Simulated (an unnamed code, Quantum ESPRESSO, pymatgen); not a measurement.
**Al2O3 (corundum): relaxed cells against the measured structure**

The experiment: a structure determination of Al2O3 (corundum) (doi:10.1107/S1600576714003379, 2014; from the Crystallography Open Database) gives coordinates of symmetry R-3c and, in the standard setting, a = 4.7582 Å, c = 12.9897 Å, at 298 K. The entry comes from a compilation or from a paper whose title names another subject. Of 10 other database entries left by a screen for date, conditions and known doubts (one for each paper, copies merged, outliers from papers on other subjects dropped), 10 agree within 0.3 % on the edges; their volumes differ by -0.2 to +0.5 %. An edge of 4.76026 Å at 300 K is reported in pmc:8703277. The database also has entries of this formula in Pna2_1 and C2/m, which weren't examined. The calculations give a static lattice, without the thermal and zero-point expansion that the measured cell holds, so a cell somewhat smaller than measured can be the better one. How near does each level of theory come, and at what cost?

Method: plane-wave DFT, scalar-relativistic, without spin-orbit coupling; levels PBE, PBEsol, RPBE, r2SCAN, PBE-D3(BJ) and r2SCAN+rVV10, program as each step says, in the unnamed code.

## (1) Set-up

The structure is trigonal, space group R-3c (No. 167). The conventional cell has a = 4.758 Å, b = 4.758 Å, c = 12.990 Å, α = 90.00°, β = 90.00°, γ = 120.00°. Nearest to Al lie 6 O at 1.85 to 1.97 Å. Nearest to O lie 4 Al at 1.85 to 1.97 Å. Farther neighbours and most contacts between anions are not listed.

As a file:

```cif
data_structure
_symmetry_space_group_name_H-M 'P 1'
_symmetry_Int_Tables_number 1
_cell_length_a 5.1278
_cell_length_b 5.1278
_cell_length_c 5.1278
_cell_angle_alpha 55.285
_cell_angle_beta 55.285
_cell_angle_gamma 55.285
_cell_volume 84.90
loop_
_atom_site_label
_atom_site_type_symbol
_atom_site_fract_x
_atom_site_fract_y
_atom_site_fract_z
_atom_site_occupancy
Al1 Al 0.35229 0.35229 0.35229 1
Al2 Al 0.14771 0.14771 0.14771 1
Al3 Al 0.64771 0.64771 0.64771 1
Al4 Al 0.85229 0.85229 0.85229 1
O5 O 0.55621 0.94379 0.25000 1
O6 O 0.25000 0.55621 0.94379 1
O7 O 0.94379 0.25000 0.55621 1
O8 O 0.44379 0.05621 0.75000 1
O9 O 0.75000 0.44379 0.05621 1
O10 O 0.05621 0.75000 0.44379 1
```

## (2) PBE, the base run

The work starts with PBE at the base settings of this series. The cutoff is 420 eV.

Input file input.yaml:

```yaml
crystal:
  lattice:
    - [2.379076, 1.373560169, 4.3299]
    - [-2.379076, 1.373560169, 4.3299]
    - [0.0, -2.747120338, 4.3299]
  atoms:
    - { symbol: Al, position: [0.35229, 0.35229, 0.35229] }
    - { symbol: Al, position: [0.14771, 0.14771, 0.14771] }
    - { symbol: Al, position: [0.64771, 0.64771, 0.64771] }
    - { symbol: Al, position: [0.85229, 0.85229, 0.85229] }
    - { symbol: O, position: [0.55621, 0.94379, 0.25] }
    - { symbol: O, position: [0.25, 0.55621, 0.94379] }
    - { symbol: O, position: [0.94379, 0.25, 0.55621] }
    - { symbol: O, position: [0.44379, 0.05621, 0.75] }
    - { symbol: O, position: [0.75, 0.44379, 0.05621] }
    - { symbol: O, position: [0.05621, 0.75, 0.44379] }
kpoints:
  mp_grid: { grid: [7, 7, 7] }
scf:
  occupations: { method: fermi_dirac, width: 0.05 }
hamiltonian:
  xc: pbe
  pseudopotentials: { kind: paw, paw: { folder: soft_1 } }
relax:
  f_tol: 0.01
  max_steps: 60
  cell: { stress_tol: 0.02 }
output:
  forces: true
  stress: true
  write_density: true
  write_potential: true
  elf: true
  volumetric_format: npy
```

Launch:

```
$ dft run input.yaml --threads 8 --pin off --max-ram 16384MiB --backend cpu --events-out ev --progress --plain --runs-dir out
```

Numbers of over 12 decimals in the logs are rounded to 6 here.

Output:

```text
Engine: dft, aarch64-unknown-linux-gnu
Pseudopotentials: kind: paw
Pseudopotential: Al, paw, valence charge 3, recommended cutoff 420 eV (normal), soft_1/Al.paw
Pseudopotential: O, paw, valence charge 6, recommended cutoff 420 eV (normal), soft_1/O.paw
Functional definition: PBE
  parameter kappa = 0.804
  parameter beta = 0.066725
  exchange = pbe_x(kappa = kappa, mu = beta*pi^2/3)
  correlation = pbe_c(beta = beta)
Crystal: 10 atoms, lattice volume = 84.896 Å³
Basis set: ecut = 420 eV, 1653 PW (Γ), exchange–correlation on 72×72×72 points (8 copies of the dense FFT grid, shifted against one another)
Bands: 34, of which v1, the nominal top of the filled ones, is band 24 counted from 1 (23 counted from 0)
Symmetry: 12 space group operations
Space group: R-3c (ITA 167), of the structure as read, at distance tolerance 4.4e-5 Å
k-points: 44 of 343
Non-local potential: Al, projectors of the file, l = 0: 2, l = 1: 2, l = 2: 1
Non-local potential: O, projectors of the file, l = 0: 2, l = 1: 2, l = 2: 1
PAW form: soft (Blöchl's): semilocal exchange-correlation on the pseudo side does not see the compensation charge
PAW one-centre angular grid: Al, 110 points (default); XC on 64 Gauss nodes
PAW one-centre angular grid: O, 110 points (default); XC on 64 Gauss nodes
Initial density: superposition of atomic densities (chi_scale 0.1, normalization cell, long waves kept (reshape's long-wave potential 0.00 eV rms))
Initial wavefunctions: pseudopotential atomic-orbital guess
Functional: x = pbe(κ = 0.804, μ = 0.219515), c = pbe(β = 0.066725)
SCF iter   1: F=—  HF=-5573.290818 eV  |F-HF|=—  |Δ(HF+E_count)|=         —  Δρ=1.32e-1  dr2=1.38e1  ethr=3.10e-3  ⟨swp⟩=7.0  Hψ=7286  notcnv=0  defer=13
preconditioner: auto → Resta (q_TF=auto, 2.481 Å⁻¹)  ε∞=3.3  [insulator: Δε(μ)=7.242 eV  Ē_g=18.515 eV  σ=0.050 eV  W_gap=1.00  n_scr=20 (ndim 8)  ℏωp=27.9 eV  f_vac=0.000  D(μ)=0.00/eV (n_scr^D=0)  ε∞_Penn≈3.3]
SCF iter   2: F=—  HF=-5569.690642 eV  |F-HF|=—  |Δ(HF+E_count)|=    3.60e0  Δρ=4.29e-2  dr2=7.74e-1  ethr=3.10e-3  ⟨swp⟩=3.0  Hψ=3394  notcnv=0  defer=170
SCF iter   3: F=—  HF=-5569.595263 eV  |F-HF|=—  |Δ(HF+E_count)|=   9.54e-2  Δρ=2.22e-2  dr2=2.33e-1  ethr=1.61e-3  ⟨swp⟩=1.6  Hψ=1398  notcnv=0  defer=170
SCF iter   4: F=—  HF=-5569.593354 eV  |F-HF|=—  |Δ(HF+E_count)|=   1.91e-3  Δρ=1.48e-3  dr2=9.70e-4  ethr=4.85e-4  ⟨swp⟩=3.0  Hψ=2643  notcnv=0  defer=170
SCF iter   5: F=—  HF=-5569.594819 eV  |F-HF|=—  |Δ(HF+E_count)|=   1.46e-3  Δρ=2.01e-4  dr2=4.07e-5  ethr=2.02e-6  ⟨swp⟩=2.1  Hψ=2417  notcnv=0  defer=170
SCF iter   6: F=—  HF=-5569.594867 eV  |F-HF|=—  |Δ(HF+E_count)|=   4.81e-5  Δρ=4.92e-5  dr2=2.28e-6  ethr=8.48e-8  ⟨swp⟩=2.0  Hψ=2487  notcnv=0  defer=170
SCF iter   7: F=-5569.594869 eV  HF=-5569.594869 eV  |F-HF|=1.81e-8  |Δ(HF+E_count)|=   2.22e-6  Δρ=5.64e-6  dr2=1.80e-8  ethr=2.08e-10  ⟨swp⟩=6.1  Hψ=8934  notcnv=0
SCF 1 converged in 7 iterations: F = -5569.594869 eV  dr2 = 1.80e-8
  greatest PAW one-centre occupation: 0.858 electrons in one spin orbital (limit 2), on the O atom at site 9 (counted from 0), in its partial waves of l = 0
relax step   1: F+E_penalty+E_count = -5569.59486888 eV  Δ(F+E_penalty+E_count) = +0.000e0 eV  max|allowed force component| = 5.643e-2 eV/Å  Δτ_max = 0.0000 Å  P = +7.628 GPa  Ω = 84.896 Å³  (7 SCF iters, dr2 threshold 1.00e-7 eV, accepted)
[... from here on, the SCF cycles and remarks between the steps are left out ...]
relax step   2: F+E_penalty+E_count = -5569.63282076 eV  Δ(F+E_penalty+E_count) = -3.795e-2 eV  max|allowed force component| = 2.007e-2 eV/Å  Δτ_max = 0.0026 Å  P = +4.173 GPa  Ω = 86.018 Å³  energy of the carried Pulay correction = -3.458e-3 eV  (5 SCF iters, dr2 threshold 1.00e-6 eV, accepted)
relax step   3: F+E_penalty+E_count = -5569.64754257 eV  Δ(F+E_penalty+E_count) = -1.472e-2 eV  max|allowed force component| = 1.264e-2 eV/Å  Δτ_max = 0.0014 Å  P = +0.187 GPa  Ω = 87.413 Å³  energy of the carried Pulay correction = -7.694e-3 eV  (5 SCF iters, dr2 threshold 1.00e-6 eV, accepted)
relax step   4: F+E_penalty+E_count = -5569.64741180 eV  Δ(F+E_penalty+E_count) = +1.308e-4 eV  max|allowed force component| = 7.208e-3 eV/Å  Δτ_max = 0.0005 Å  P = +0.008 GPa  Ω = 87.480 Å³  energy of the carried Pulay correction = -7.895e-3 eV  (4 SCF iters, dr2 threshold 1.05e-7 eV, accepted)
relax step   5: F+E_penalty+E_count = -5569.64740306 eV  Δ(F+E_penalty+E_count) = +8.741e-6 eV  max|allowed force component| = 1.679e-3 eV/Å  Δτ_max = 0.0005 Å  P = -0.001 GPa  Ω = 87.484 Å³  energy of the carried Pulay correction = -7.908e-3 eV  (4 SCF iters, dr2 threshold 1.31e-9 eV, accepted)
relax step   6: F+E_penalty+E_count = -5569.64740877 eV  Δ(F+E_penalty+E_count) = -5.705e-6 eV  max|allowed force component| = 7.787e-5 eV/Å  Δτ_max = 0.0001 Å  P = +0.000 GPa  Ω = 87.483 Å³  energy of the carried Pulay correction = -7.904e-3 eV  (3 SCF iters, dr2 threshold 5.03e-9 eV, accepted)
relax step   7: F+E_penalty+E_count = -5569.65712292 eV  Δ(F+E_penalty+E_count) = -9.714e-3 eV  max|allowed force component| = 1.409e-4 eV/Å  Δτ_max = 0.0000 Å  P = +0.218 GPa  Ω = 87.483 Å³  stress off target by 2.20e-1 GPa  SCF on the basis re-selected at this cell (its energy is not comparable with the rows above)  (6 SCF iters)
relax step   8: F+E_penalty+E_count = -5569.65693886 eV  Δ(F+E_penalty+E_count) = +1.841e-4 eV  max|allowed force component| = 3.886e-5 eV/Å  Δτ_max = 0.0000 Å  P = +0.006 GPa  Ω = 87.563 Å³  energy of the carried Pulay correction = -2.397e-4 eV  (4 SCF iters, dr2 threshold 1.21e-7 eV, accepted)
relax step   9: F+E_penalty+E_count = -5569.65721420 eV  Δ(F+E_penalty+E_count) = -2.753e-4 eV  max|allowed force component| = 2.917e-5 eV/Å  Δτ_max = 0.0000 Å  P = +0.009 GPa  Ω = 87.563 Å³  stress off target by 8.69e-3 GPa  SCF on the basis re-selected at this cell (its energy is not comparable with the rows above)  (5 SCF iters)
basis re-selected at this cell: Δ(F+E_penalty+E_count) = -2.753e-4 eV, ΔP = +0.003 GPa vs the last step (what re-selecting the basis moved, of the pressure what is left beyond the Pulay correction that the steps carried, after the strain that the cell walked since its last selection, with what the two solves' SCF thresholds leave and, on support functions, any second-order correction that the steps lacked; it is no m [...]
SCF converged after 5 iterations
Free energy (F): -5569.657214 eV
Harris-Foulkes:  -5569.657214 eV  (|F-HF|=1.82e-12)
Internal energy: -5569.657214 eV  (E = F + TS)
E sigma→0 (E₀):  -5569.657214 eV
Fermi energy:    10.337631 eV
--- Per-component energies (eV) ---
  E_band       = 51.364643
  E_kinetic    = 1136.527213
  E_local      = -1991.129676  (includes V_loc(G=0)·N_el)
  E_nonlocal   = 350.109871
  E_hartree    = 756.592922
  E_xc         = -590.893650
  E_vxc        = -679.340489  (∫ρ·V_xc dr)
  E_paw        = -2857.085490  (= ΣΔE_a)
  E_vpaw       = -277.992921  (= ΣTr[D̂ρ^β])
  E_aug_tail   = 0.004746  (compensation charges beyond the density's cutoff)
  E_ewald      = -2373.783149
  E_smearing   = -0.000000  (= −TS)
  E_closure    = 0.000000  (closes the sum)
  Σ components = -5569.657214   (vs F -5569.657214, Δ=0.00e0)
--- Forces (eV/Å), atoms counted from 1 ---
  atom   1  Al     0.00000000    -0.00000000     0.00001077
  atom   2  Al     0.00000000    -0.00000000    -0.00001077
  atom   3  Al    -0.00000000     0.00000000    -0.00001077
  atom   4  Al    -0.00000000     0.00000000     0.00001077
  atom   5  O     -0.00002917    -0.00000000    -0.00000000
  atom   6  O      0.00001459    -0.00002526    -0.00000000
  atom   7  O      0.00001459     0.00002526    -0.00000000
  atom   8  O      0.00002917     0.00000000     0.00000000
  atom   9  O     -0.00001459     0.00002526     0.00000000
  atom  10  O     -0.00001459    -0.00002526     0.00000000
  max |Σ_I F_I| component: 2.31e-18 eV/Å
--- Stress (GPa, compression-positive) ---
        0.008687      -0.000000      -0.000000
       -0.000000       0.008687       0.000000
       -0.000000       0.000000       0.008191
  P = ⅓ Tr σ = 0.0085 GPa (0.085 kbar)
--- Band table (eV; the first three rows and the last of 44) ---
  k-point 0: bands = [... 20 lower, 6.8666, 7.2956, 7.2956, 7.3266, 13.1860, 16.2616, 17.7282, 18.6246, ... 6 higher]
  k-point 1: bands = [... 20 lower, 6.7138, 7.0399, 7.2723, 7.2953, 13.6673, 16.6334, 17.4041, 18.3856, ... 6 higher]
  k-point 2: bands = [... 20 lower, 6.5747, 6.8680, 7.1607, 7.1983, 14.7397, 16.9873, 17.3376, 17.7368, ... 6 higher]
  k-point 43: bands = [... 20 lower, 6.7585, 6.7601, 6.8900, 6.9379, 15.8710, 16.1014, 18.0412, 18.1974, ... 6 higher]
--- Relaxed structure (7 steps of the walk, 7 accepted, 2 SCFs on fresh bases) ---
  F+E_penalty+E_count = -5569.65721420 eV   max|allowed force component| = 2.917e-5 eV/Å   (the final SCF, on the basis selected at the relaxed cell)
  cell:  # Å, volume = 87.5627 Å³
    - [2.403994, 1.387946, 4.373829]
    - [-2.403994, 1.387946, 4.373829]
    - [0, -2.775893, 4.373829]
  atoms:
    - { symbol: Al, position: [0.352127, 0.352127, 0.352127] }
    - { symbol: Al, position: [0.147873, 0.147873, 0.147873] }
    - { symbol: Al, position: [0.647873, 0.647873, 0.647873] }
    - { symbol: Al, position: [0.852127, 0.852127, 0.852127] }
    - { symbol: O, position: [0.556157, 0.943843, 0.250000] }
    - { symbol: O, position: [0.250000, 0.556157, 0.943843] }
    - { symbol: O, position: [0.943843, 0.250000, 0.556157] }
    - { symbol: O, position: [0.443843, 0.056157, 0.750000] }
    - { symbol: O, position: [0.75, 0.443843, 0.056157] }
    - { symbol: O, position: [0.056157, 0.750000, 0.443843] }
```

Run time: 9 s. Hardware: 8 threads of Arm Neoverse V1, shared host; peak memory 0.53 GiB.

The steps of the relaxation:

```
step  energy less that of the first step (eV)  largest force component (eV/Å)  pressure (GPa)  volume (Å³)
   1                                   0.0000                          0.0564            7.63        84.90
   2                                  -0.0380                          0.0201            4.17        86.02
   3                                  -0.0527                          0.0126            0.19        87.41
   4                                  -0.0525                          0.0072            0.01        87.48
   5                                  -0.0525                          0.0017            0.00        87.48
   6                                  -0.0525                          0.0001            0.00        87.48
  7*                                  -0.0623                          0.0001            0.22        87.48
   8                                  -0.0621                          0.0000            0.01        87.56
  9*                                  -0.0623                          0.0000            0.01        87.56
```

Relaxation steps marked * repeat the geometry before them on a plane-wave basis chosen anew for their cell, so energy and pressure can jump there.

Forces are held to the 12 operations that the run works with; a distortion that breaks them can't arise in this run.

```
conventional cell, symmetrised  before   after  change
                         a (Å)   4.758   4.808  +1.0 %
                         b (Å)   4.758   4.808  +1.0 %
                         c (Å)  12.990  13.121  +1.0 %
              volume (Å³/atom)    8.49    8.76  +3.1 %
```

The relaxed structure:

```cif
data_structure
_symmetry_space_group_name_H-M 'P 1'
_symmetry_Int_Tables_number 1
_cell_length_a 5.1803
_cell_length_b 5.1803
_cell_length_c 5.1803
_cell_angle_alpha 55.299
_cell_angle_beta 55.299
_cell_angle_gamma 55.299
_cell_volume 87.56
loop_
_atom_site_label
_atom_site_type_symbol
_atom_site_fract_x
_atom_site_fract_y
_atom_site_fract_z
_atom_site_occupancy
Al1 Al 0.35213 0.35213 0.35213 1
Al2 Al 0.14787 0.14787 0.14787 1
Al3 Al 0.64787 0.64787 0.64787 1
Al4 Al 0.85213 0.85213 0.85213 1
O5 O 0.55616 0.94384 0.25000 1
O6 O 0.25000 0.55616 0.94384 1
O7 O 0.94384 0.25000 0.55616 1
O8 O 0.44384 0.05616 0.75000 1
O9 O 0.75000 0.44384 0.05616 1
O10 O 0.05616 0.75000 0.44384 1
```

Conventional cell: a = 4.8080 Å (+1.05 %), c = 13.1215 Å (+1.01 %); volume 8.756 Å³ an atom.

PBE: volume error +3.1 %.

Valence density in the ac plane of the conventional cell at fractional y = 0.000, with atoms of Al and O within 0.2 Å of it. It is the smooth field of the valence electrons, not physical close to the nuclei.

Ten steps, logarithmic in the rise over the least value, from '0' (0.0 e/Å³) to '9' (6.6 e/Å³), each cell a mean:
```
00246653211000
12479974211111
12478974211221
01244432122210
12221113566532
22221124799753
22221124799743
11222222345431
01356653111210
12579974211221
12468974211111
00134443221000
00011124565310
11111136998631
11211136898531
01222123444320
12456542111221
24699963111222
23689853111222
12345432222221
01221124565420
12211136998631
11111136898531
00011223444210
```
Columns run along a (4.8 Å), rows up along c (13.1 Å), edges of the conventional cell, whose origin can differ from the input's. Atoms in or near the plane, at fractional coordinates: Al at (0.00, 0.35), Al at (0.00, 0.15), Al at (0.00, 0.65), Al at (0.00, 0.85), O at (0.31, 0.25), O at (0.33, 0.92), O at (0.36, 0.58), O at (0.69, 0.75), O at (0.67, 0.08), O at (0.64, 0.42).

Electrostatic potential energy in the ac plane of the conventional cell at fractional y = 0.000, with atoms of Al and O within 0.2 Å of it. With pseudopotentials it is smooth inside the atoms' cores, unlike the true potential.

Ten even steps from '0' (-30 eV) to '9' (13 eV), each cell a mean:
```
99997688999999
78840028999987
76651149999756
97588899998669
65789999866766
78999998300388
67899999411477
76689999988757
97576689998659
66730039999866
88951148999998
99998888999999
99999998768999
78999996001787
76689997212656
97589999988669
65776799999866
78610069999988
67621279999987
76688999999757
97589999767669
66799996001666
88999997213898
99999988889999
```
Columns run along a (4.8 Å; values clipped at the 3rd and 97th percentile), rows up along c (13.1 Å), edges of the conventional cell, whose origin can differ from the input's. Atoms in or near the plane, at fractional coordinates: Al at (0.00, 0.35), Al at (0.00, 0.15), Al at (0.00, 0.65), Al at (0.00, 0.85), O at (0.31, 0.25), O at (0.33, 0.92), O at (0.36, 0.58), O at (0.69, 0.75), O at (0.67, 0.08), O at (0.64, 0.42).

## (3) PBEsol

PBEsol was built with lattice constants of solids in mind.

Changes to input.yaml since step 2:

```diff
@@ -21,4 +21,4 @@
 hamiltonian:
-  xc: pbe
-  pseudopotentials: { kind: paw, paw: { folder: soft_1 } }
+  xc: pbesol
+  pseudopotentials: { kind: paw, paw: { folder: soft_1 }, xc_functional: pbe }
 relax:
@@ -30,5 +30 @@
   stress: true
-  write_density: true
-  write_potential: true
-  elf: true
-  volumetric_format: npy
```

Output:

```text
[...]
Crystal: 10 atoms, lattice volume = 84.896 Å³
Basis set: ecut = 420 eV, 1653 PW (Γ), exchange–correlation on 72×72×72 points (8 copies of the dense FFT grid, shifted against one another)
Bands: 34, of which v1, the nominal top of the filled ones, is band 24 counted from 1 (23 counted from 0)
Symmetry: 12 space group operations
[...]
k-points: 44 of 343
[...]
- { symbol: Al, position: [0.647953, 0.647953, 0.647953] }
    - { symbol: Al, position: [0.852047, 0.852047, 0.852047] }
    - { symbol: O, position: [0.555832, 0.944168, 0.250000] }
    - { symbol: O, position: [0.25, 0.555832, 0.944168] }
    - { symbol: O, position: [0.944168, 0.250000, 0.555832] }
    - { symbol: O, position: [0.444168, 0.055832, 0.750000] }
    - { symbol: O, position: [0.75, 0.444168, 0.055832] }
    - { symbol: O, position: [0.055832, 0.750000, 0.444168] }
[key lines of the parts left out:]
SCF converged after 4 iterations
Free energy (F): -5478.895593 eV
Fermi energy:    10.601785 eV
P = ⅓ Tr σ = 0.0014 GPa (0.014 kbar)
```

It took 7.5 s on 8 threads; peak memory 0.52 GiB.

The PAW files were generated with PBE; the program regenerates their frozen core and local potential for this functional.

Conventional cell: a = 4.7733 Å (+0.32 %), c = 13.0128 Å (+0.18 %); volume 8.559 Å³ an atom.

PBEsol: volume error +0.8 %, against +3.1 % for PBE; the edges move by 0.83 % at most.

(Continued in part 2 of 2.)

[Logs are printed without paths, hosts, clocks, repeated set-up lines and the standing remarks that a program may print on its own settings, such as how far it seeks lower states.]

[Hosts, paths, dates, database ids (printed as entryN), source tags and the programs' standing remarks are cut or masked in the printed files.]

[Quantum ESPRESSO's closing line is left out.]

[This study's Quantum ESPRESSO runs used version 7.5.]
